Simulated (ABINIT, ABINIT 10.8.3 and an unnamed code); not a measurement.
**Excitons of MgO (P6_3mc): kernels and approximations**

Aim: the absorption spectrum of MgO (P6_3mc) with electron-hole interaction, and what each part of the kernel does.

Program: ABINIT 10.8.3 and the unnamed code. Level of theory: PBEsol and many-body steps on it, plane waves. Results are calculated unless marked as measured.

### Step 1. Set-up

Symmetry: P6_3mc, No. 186, hexagonal system. The conventional cell has a = 3.308 Å, b = 3.308 Å, c = 4.983 Å, α = 90.00°, β = 90.00°, γ = 120.00°. Mg has 4 O at 1.97 to 1.99 Å nearest. O has 4 Mg at 1.97 to 1.99 Å nearest. Farther neighbours and most contacts between anions are not listed.

Structure file:

```cif
data_structure
_symmetry_space_group_name_H-M 'P6_3mc'
_symmetry_Int_Tables_number 186
_cell_length_a 3.3078
_cell_length_b 3.3078
_cell_length_c 4.9829
_cell_angle_alpha 90.000
_cell_angle_beta 90.000
_cell_angle_gamma 120.000
_cell_volume 47.22
loop_
_atom_site_label
_atom_site_type_symbol
_atom_site_symmetry_multiplicity
_atom_site_Wyckoff_symbol
_atom_site_fract_x
_atom_site_fract_y
_atom_site_fract_z
_atom_site_occupancy
Mg1 Mg 2 b 0.33333 0.66667 0.00216 1
O1 O 2 b 0.33333 0.66667 0.40244 1
```

The cell and positions are those that the Materials Project relaxed with its own functionals (PBE, PBE+U or r2SCAN), kept fixed. This is not the form that MgO usually takes at ambient conditions.

### Step 2. Empty states on the mesh, 3×3×2 mesh, 62 bands

This step: ABINIT 10.8.3; DFT, PBEsol, plane waves, norm-conserving pseudopotentials.

The sums over transitions need many empty states on a uniform mesh; this step solves for them.

Contents of run.abi:

```
acell 3*1.0 Angstrom
rprim 
  3.307786986490 0.000000000027 0.000000000000
  -1.653893493269 2.864627560595 0.000000000000
  0.000000000000 0.000000000000 4.982881670000
ntypat 2
znucl 12 8
natom 4
typat 1 1 2 2
xred 
  0.333333333333 0.666666666667 0.002159740000
  0.666666666667 0.333333333333 0.502159740000
  0.333333333333 0.666666666667 0.402440260000
  0.666666666667 0.333333333333 0.902440260000
pp_dirpath "pseudos"
pseudos "Mg.upf, O.upf"
ecut 38
ngkpt 3 3 2
nshiftk 1
shiftk 0 0 0
kptopt 1
chksymbreak 0
iscf -2
irdden 1
istwfk *1
nband 62
nbdbuf 4
tolwfr 1e-09
nstep 60
prtvol 0
indata_prefix "in"
outdata_prefix "out"
tmpdata_prefix "tmp"
```

Started as:

```
OMP_NUM_THREADS=1 mpirun -n 4 abinit run.abi > log
```

Numbers of over 12 decimals in the logs are rounded to 6 here.

Output:

```text
.Version 10.8.3 of ABINIT. v10.8.2 released Aug 2026.

 Symmetries : space group P6_3 m c (#186); Bravais hP (primitive hexag.)
[... echo of the input left out ...]
== DATASET  1 ==================================================================
-   mpi_nproc: 4, omp_nthreads: 1 (-1 if OMP is not activated)

--- !DatasetInfo
iteration_state: {dtset: 1, }
dimensions: {natom: 4, nkpt: 6, mband: 62, nsppol: 1, nspinor: 1, nspden: 1, mpw: 3588, }
cutoff_energies: {ecut:  38.0, pawecutdg:  -1.0, }
[...]
1.41550    1.41550    1.42055    1.42055    1.47236    1.47236    1.49373    1.57329
   1.61049    1.69624    1.69624    1.80637    1.80637    1.80722    1.81384    1.96502
   1.97660    2.00321    2.05915    2.05915    2.07489    2.07497
 prteigrs : prtvol=0 or 1, do not print more k-points.

== END DATASET(S) ==============================================================
================================================================================

 -outvars: echo values of variables after computation  --------
            nband          62
             nkpt           6
          spgroup         186
 [... the other variables as echoed above ...]

 Calculation completed.
```

Wall time 12 s (4 MPI ranks of Intel Xeon Platinum 8375C at 2.90GHz (Ice Lake), shared host); peak memory 0.3 GiB.

This step gave:

* gap: 3.365 eV
* k of the valence top: 0, 0, 0
* k of the conduction bottom: 0, 0, 0
* least direct gap: 3.365 eV
* k points computed: 6
* lowest point of the top converged band, above the valence top: 47.22 eV

On this mesh the gap is 3.365 eV.

The density comes from a self-consistent run that is not shown.

### Step 3. Screening, 3×3×2 mesh, 58 bands, screening to 119.7 eV

The RPA dielectric matrix is built and inverted for each q.

This step: RPA screening on PBEsol, plane waves, norm-conserving pseudopotentials.

run.abi: that of step 2 with these lines changed.

```diff
@@ -22,10 +22,11 @@
 chksymbreak 0
-iscf -2
-irdden 1
 istwfk *1
-nband 62
-nbdbuf 4
-tolwfr 1e-09
-nstep 60
-prtvol 0
+occopt 1
+irdwfk 1
+optdriver 3
+nband 58
+ecuteps 4.4
+inclvkb 2
+awtr 1
+symchi 1
 indata_prefix "in"
```

Output:

```text
.Version 10.8.3 of ABINIT. v10.8.2 released Aug 2026.

 Symmetries : space group P6_3 m c (#186); Bravais hP (primitive hexag.)
[... echo of the input left out ...]
== DATASET  1 ==================================================================
-   mpi_nproc: 4, omp_nthreads: 1 (-1 if OMP is not activated)

--- !DatasetInfo
iteration_state: {dtset: 1, }
dimensions: {natom: 4, nkpt: 6, mband: 58, nsppol: 1, nspinor: 1, nspden: 1, mpw: 3588, }
cutoff_energies: {ecut:  38.0, pawecutdg:  -1.0, }
[...]
--------------------------------------------------------------------------------
[... chi0 elements left out ...]
 For q-point:  0.000010 0.000020 0.000030
  dielectric constant =   3.1572
  dielectric constant without local fields =   3.3790

  Average fulfillment of the sum rule on Im[epsilon] for q-point    1 :     35.34  [%]
[... wings left out ...]
  q-point number  2        q = ( 0.333333, 0.000000, 0.000000) [r.l.u.]
--------------------------------------------------------------------------------
[... chi0 elements left out ...]
  Average fulfillment of the sum rule on Im[epsilon] for q-point    2 :     41.64  [%]

 [... 4 further q-points ...]
```

Wall time 6.8 s (4 MPI ranks); peak memory 0.54 GiB; 26 s of CPU time.

This step gave:

```yaml
eps_infinity_with_local_fields_on_this_mesh_along_the_program_s_q_direction: 3.157
the_same_without_local_fields: 3.379
plasma_frequency: 30.57 eV
plane_waves_in_the_screening_matrix: 135
```

Local fields lower ε∞ by 7 %. On a Γ-centred mesh this coarse the value itself is usually too large, while a short band sum pulls it down.

### Step 4. Self-energy, 3×3×2 mesh, 58 bands, screening to 119.7 eV

The self-energy is evaluated for the states that the input lists, and the levels follow from it, in one-shot runs by the linearised quasiparticle equation.

This step: G0W0 on PBEsol, plane waves, norm-conserving pseudopotentials.

run.abi: that of step 3 with these lines changed.

```diff
@@ -25,8 +25,15 @@
 irdwfk 1
-optdriver 3
+optdriver 4
 nband 58
+gwcalctyp 0
+ecutsigx 38
+symsigma 1
+nkptgw 1
+kptgw 
+  0.0000000000 0.0000000000 0.0000000000
+bdgw 
+  14 18
 ecuteps 4.4
-inclvkb 2
-awtr 1
-symchi 1
+irdscr 1
+ppmodel 1
 indata_prefix "in"
```

Output:

```text
.Version 10.8.3 of ABINIT. v10.8.2 released Aug 2026.

 Symmetries : space group P6_3 m c (#186); Bravais hP (primitive hexag.)
[... echo of the input left out ...]
== DATASET  1 ==================================================================
-   mpi_nproc: 4, omp_nthreads: 1 (-1 if OMP is not activated)

--- !DatasetInfo
iteration_state: {dtset: 1, }
dimensions: {natom: 4, nkpt: 6, mband: 58, nsppol: 1, nspinor: 1, nspden: 1, mpw: 3588, }
cutoff_energies: {ecut:  38.0, pawecutdg:  -1.0, }
[...]
16   2.259 -19.448 -24.889   4.444   0.794  -0.259 -20.240  -0.792   1.467
       17   5.624 -10.879  -6.575  -2.962   0.853  -0.172  -9.734   1.145   6.769
       18  10.677 -10.754  -5.463  -3.498   0.853  -0.172  -9.224   1.529  12.207

== END DATASET(S) ==============================================================
================================================================================

 -outvars: echo values of variables after computation  --------
           etotal      0.0000000000E+00
            nband          58
             nkpt           6
          spgroup         186
 [... the other variables as echoed above ...]

 Calculation completed.
```

It took 2.8 s on 4 MPI ranks; peak memory 0.12 GiB; 10 s of CPU time.

Numbers from this step:

```yaml
g0w0_gap_on_the_points_computed: 5.302 eV
starting_gap_on_the_mesh: 3.365 eV
k_of_the_valence_top: 0, 0, 0
k_of_the_conduction_bottom: 0, 0, 0
least_direct_g0w0_gap_on_the_computed_points: 5.302 eV
```

The gap on the mesh goes from 3.36 eV to 5.30 eV, a correction of +1.94 eV.

The gap opens by 1.937 eV; the next steps shift the empty bands rigidly by 1.937 eV.

### Step 5. Excitons

Optical absorption needs the electron-hole interaction, solved here in a basis of vertical transitions on the mesh.

This step: Bethe-Salpeter equation on PBEsol with a scissors shift, plane waves, norm-conserving pseudopotentials.

run.abi: that of step 4 with these lines changed.

```diff
@@ -25,15 +25,17 @@
 irdwfk 1
-optdriver 4
-nband 58
-gwcalctyp 0
-ecutsigx 38
-symsigma 1
-nkptgw 1
-kptgw 
-  0.0000000000 0.0000000000 0.0000000000
-bdgw 
-  14 18
-ecuteps 4.4
+optdriver 99
+bs_calctype 1
+mbpt_sciss 1.937 eV
+bs_loband 11
+nband 18
+bs_exchange_term 1
+bs_coulomb_term 11
+bs_coupling 0
+bs_algorithm 1
+bs_freq_mesh 0 11 0.1 eV
+zcut 0.15 eV
+ecuteps 4
+ecutwfn 19
+inclvkb 2
 irdscr 1
-ppmodel 1
 indata_prefix "in"
```

Output:

```text
.Version 10.8.3 of ABINIT. v10.8.2 released Aug 2026.

 Symmetries : space group P6_3 m c (#186); Bravais hP (primitive hexag.)
[... echo of the input left out ...]
== DATASET  1 ==================================================================
-   mpi_nproc: 4, omp_nthreads: 1 (-1 if OMP is not activated)

--- !DatasetInfo
iteration_state: {dtset: 1, }
dimensions: {natom: 4, nkpt: 6, mband: 18, nsppol: 1, nspinor: 1, nspden: 1, mpw: 1278, }
cutoff_energies: {ecut:  19.0, pawecutdg:  -1.0, }
electrons: {nelect:   3.20000000E+01, charge:   0.00000000E+00, occopt:   1.00000000E+00, tsmear:   1.00000000E-02, }

 Exciton: Calculation of dielectric properties by solving the Bethe-Salpeter equation
 in frequency domain and reciprocal space on a transitions basis set.
 Based on a program developed by L. Reining, V. Olevano, F. Sottile,
 S. Albrecht, and G. Onida. Incorporated in ABINIT by M. Giantomassi.

.Using double precision arithmetic ; gwpc =  8

[... cell and pseudopotentials left out ...]
--------------------------------------------------------------------------------

 ==== K-mesh for the wavefunctions ====
 Number of points in the irreducible wedge :     6
[... list of points left out ...]
 Together with 12 symmetry operations and time-reversal symmetry
 yields    18 points in the full Brillouin Zone.

 ==== Q-mesh for the screening function ====
 Number of points in the irreducible wedge :     6
[... list of points left out ...]
 Together with 12 symmetry operations and time-reversal symmetry
 yields    18 points in the full Brillouin Zone.

 vcoul_init : cutoff-mode = AUXILIARY_FUNCTION
 q-points for optical limit:   1
     1)      0.000010    0.000020    0.000030
 setmesh: FFT mesh size selected  =    18x   18x   30
          total number of points  =         9720

 ==== Fundamental parameters for the solution of the Bethe-Salpeter equation: ====
 Algorithm: Direct diagonalization.
 Dimension of the v, W matrices,  npweps  = 111
 Cutoff for the wavefunctions,    npwwfn  = 1267
 Number of k-points in the IBZ,   nkibz   = 6
 Highest empty band included,     nband   = 18
 === Spin UP ===
 Number of resonant transitions          216
 Lowest occupied state                   11
 Highest occupied state                  16
 Lowest unoccupied state                 17
 Highest unoccupied state                18
 Minimum frequency [eV]           Emin    =   0.00
 Maximum frequency [eV]           Emax    =  11.00
 Frequency step [eV]              dE      =   0.10
 Lorentzian broadening [eV]       eta     =   0.15
 RPA L0 with KS energies and KS wavefunctions
 Scissors operator energy [eV] =          1.94
 Local fields effects (v term) included
 Excitonic effects (W term) included
 Full W_GG' included
 W is read from an external SCR file
 Resonant-only calculation (Hermitian case)

 Calculating epsilon_Macro(q-->0,w), along the following directions:
 q = (  0.861563  0.000000  0.000000) [r.l.u.]
 q = (  0.000000  0.861563  0.000000) [r.l.u.]
 q = (  0.000000  0.000000  1.498648) [r.l.u.]
 q = (  0.994848 -0.497424  0.000000) [r.l.u.]
 q = (  0.000000  0.861563  0.000000) [r.l.u.]
 q = (  0.000000  0.000000  1.498648) [r.l.u.]
 Number of electrons calculated from density =   31.8987; Expected =   32.0000
 average of density, n =  0.100113
 r_s =    1.3360
 omega_plasma =   30.5211 [eV]

. Writing resonant excitonic Hamiltonian on file out_BSR; file size=   0.00 [Gb].
 Direct diagonalization of the resonant excitonic Hamiltonian, Matrix size= 216
. Using LAPACK sequential version.
 Excitonic eigenvalues in eV up to n=   32
   4.02198   4.45361   4.45362   4.78780   4.78781   7.04465   7.04491   7.05798
   7.05817   7.16172   7.16180   7.16286   7.16292   7.17135   7.32512   7.32692
   7.34017   7.37575   7.49246   7.49491   7.54640   7.54818   7.62007   7.64633
   7.64801   7.71784   8.01324   8.06094   8.06435   8.13637   8.13753   8.19253

 First excitonic eigenvalue=    4.02 [eV]
 Last  excitonic eigenvalue=   12.90 [eV]

 GW  direct gap       5.30  0.00 [eV]
 EXC direct gap       4.02  0.00 [eV]
 EXC binding energy   1.28  0.00 [eV]

 Excitonic eigenvalues up to the GW energy gap [eV]
  1 (  4.02  0.00)
  2 (  4.45  0.00)
  3 (  4.45  0.00)
  4 (  4.79  0.00)
  5 (  4.79  0.00)

 Macroscopic dielectric function:
 omega [eV] <KS_RPA_nlf>  <GW_RPA_nlf>  <BSE>
   0.0000   2.4686   0.0000   2.1052   0.0000   2.4653   0.0000
   0.1000   2.4692   0.0016   2.1053   0.0006   2.4658   0.0014
   0.2000   2.4708   0.0033   2.1059   0.0011   2.4672   0.0028
   0.3000   2.4735   0.0049   2.1068   0.0017   2.4695   0.0042
   0.4000   2.4773   0.0066   2.1081   0.0022   2.4728   0.0057
   0.5000   2.4823   0.0083   2.1098   0.0028   2.4770   0.0071
   0.6000   2.4884   0.0102   2.1119   0.0034   2.4823   0.0087
   0.7000   2.4957   0.0120   2.1143   0.0040   2.4886   0.0102
   0.8000   2.5044   0.0140   2.1172   0.0046   2.4959   0.0118
   0.9000   2.5143   0.0161   2.1204   0.0052   2.5043   0.0135

 Writing KS-RPA macroscopic dielectric function without local fields to file: out_RPA_NLF_MDF
 Writing GW-RPA macroscopic dielectric function without local fields to file: out_GW_NLF_MDF
 Writing EXC Macroscopic dielectric function to file: out_EXC_MDF

== END DATASET(S) ==============================================================
================================================================================

 -outvars: echo values of variables after computation  --------
           etotal      0.0000000000E+00
            nband          18
             nkpt           6
          spgroup         186
 [... the other variables as echoed above ...]

 Calculation completed.
```

Run time: 3.1 s. Hardware: 4 MPI ranks; peak memory 0.27 GiB.

This step gave:

```yaml
direct_gap_of_the_transition_levels: 5.302 eV
transitions_in_the_window: 216
first_strong_exciton_over_a_fiftieth_of_the_strongest_listed: 4.022 eV
lowest_state: 4.022 eV
binding_of_the_lowest_state_below_the_direct_gap: 1.280 eV
coulomb_term_of_one_mesh_cell: 1.367 eV
```

The binding is 0.94 times the screened Coulomb term of one mesh cell (1.37 eV), so it is not shown settled.

The lowest state lies at 4.022 eV, 1.280 eV under the direct gap.

Lines within 3 meV are set at the lowest of them, and the highest group, which the list may cut short, is left out. Lines of the exciton spectrum (strongest = 100):

| position (eV) | lines merged | oscillator strength, relative |
| --- | --- | --- |
| 4.022 | 1 | 50 |
| 4.454 | 2 | 98 |
| 4.788 | 2 | 0.0 |
| 7.045 | 2 | 100 |
| 7.058 | 2 | 0.1 |
| 7.162 | 4 | 0.1 |
| 7.171 | 1 | 49 |

The ε₂ has structure finer than the step of the table below, so its rows give means over 0.25 eV, whole bins alone (the curve runs from 0 to 10.9 eV). Peaks (eV: height): BSE 4.500: 5.56, 7.100: 7.83, 8.100: 3.89, 10.100: 3.39; no electron-hole interaction 5.700: 3.79, 8.800: 4.70, 9.800: 9.24; Kohn-Sham, no shift 3.800: 4.07, 6.900: 4.47, 7.900: 9.68, 9.500: 2.44.

Mean over the three Cartesian directions of q; broadening 0.15 eV; transition window only. Limits: finite bands, cutoff and mesh; coarse k mesh; exciton not shown settled in the k mesh. Table of ε₂ by photon energy; means over each step:

| photon energy (eV) | BSE | no electron-hole interaction | Kohn-Sham, no shift |
| --- | --- | --- | --- |
| 0.25 | 0.00353 | 0.00141 | 0.00410 |
| 0.50 | 0.00717 | 0.00283 | 0.00838 |
| 0.75 | 0.0110 | 0.00429 | 0.0131 |
| 1.00 | 0.0153 | 0.00583 | 0.0184 |
| 1.25 | 0.0202 | 0.00750 | 0.0249 |
| 1.50 | 0.0260 | 0.00932 | 0.0331 |
| 1.75 | 0.0331 | 0.0114 | 0.0441 |
| 2.00 | 0.0422 | 0.0136 | 0.0600 |
| 2.25 | 0.0542 | 0.0163 | 0.0847 |
| 2.50 | 0.0711 | 0.0194 | 0.129 |
| 2.75 | 0.0964 | 0.0232 | 0.224 |
| 3.00 | 0.138 | 0.0280 | 0.523 |
| 3.25 | 0.217 | 0.0340 | 1.70 |
| 3.50 | 0.407 | 0.0422 | 2.18 |
| 3.75 | 1.11 | 0.0535 | 3.18 |
| 4.00 | 2.94 | 0.0706 | 1.86 |
| 4.25 | 3.50 | 0.0984 | 0.549 |
| 4.50 | 4.67 | 0.150 | 0.273 |
| 4.75 | 1.57 | 0.271 | 0.189 |
| 5.00 | 0.571 | 0.704 | 0.164 |
| 5.25 | 0.330 | 2.04 | 0.166 |
| 5.50 | 0.256 | 2.23 | 0.195 |
| 5.75 | 0.246 | 3.26 | 0.265 |
| 6.00 | 0.285 | 1.34 | 0.446 |
| 6.25 | 0.399 | 0.443 | 1.12 |
| 6.50 | 0.718 | 0.246 | 2.75 |
| 6.75 | 1.96 | 0.182 | 3.62 |
| 7.00 | 6.11 | 0.164 | 2.99 |
| 7.25 | 4.95 | 0.173 | 1.50 |
| 7.50 | 2.37 | 0.210 | 2.55 |
| 7.75 | 1.78 | 0.296 | 6.21 |
| 8.00 | 3.10 | 0.537 | 6.97 |
| 8.25 | 3.41 | 1.52 | 2.17 |
| 8.50 | 2.31 | 2.94 | 0.895 |
| 8.75 | 1.71 | 3.87 | 0.669 |
| 9.00 | 0.932 | 2.39 | 1.06 |
| 9.25 | 0.600 | 1.54 | 2.05 |
| 9.50 | 0.697 | 3.19 | 2.18 |
| 9.75 | 1.30 | 7.35 | 1.39 |
| 10.00 | 2.84 | 5.58 | 1.55 |
| 10.25 | 2.20 | 1.63 | 1.12 |
| 10.50 | 1.45 | 0.788 | 1.40 |
| 10.75 | 0.910 | 0.691 | 1.47 |

(Continued in part 2 of 3.)

[Paths, hosts, dates, memory and timing lines, banners, echoed tables and standing remarks are left out of the program output.]

[Logs are printed without paths, hosts, clocks, repeated set-up lines and the standing remarks that a program may print on its own settings, such as how far it seeks lower states.]

[Runs of the session that timed out or met a known fault of the program may be left out.]

[Hosts, paths, dates, database ids (printed as entryN), source tags and the programs' standing remarks are cut or masked in the printed files.]

[G0W0 gaps are taken among the corrected bands and points alone; a level outside them can change the order at an edge.]

[Where the unnamed code stands beside ABINIT at settings called matched, ABINIT's density can come from a denser mesh and the files from another edition; pairs whose starting gaps differed by over 0.03 eV were left out, so agreement reads better than it is.]
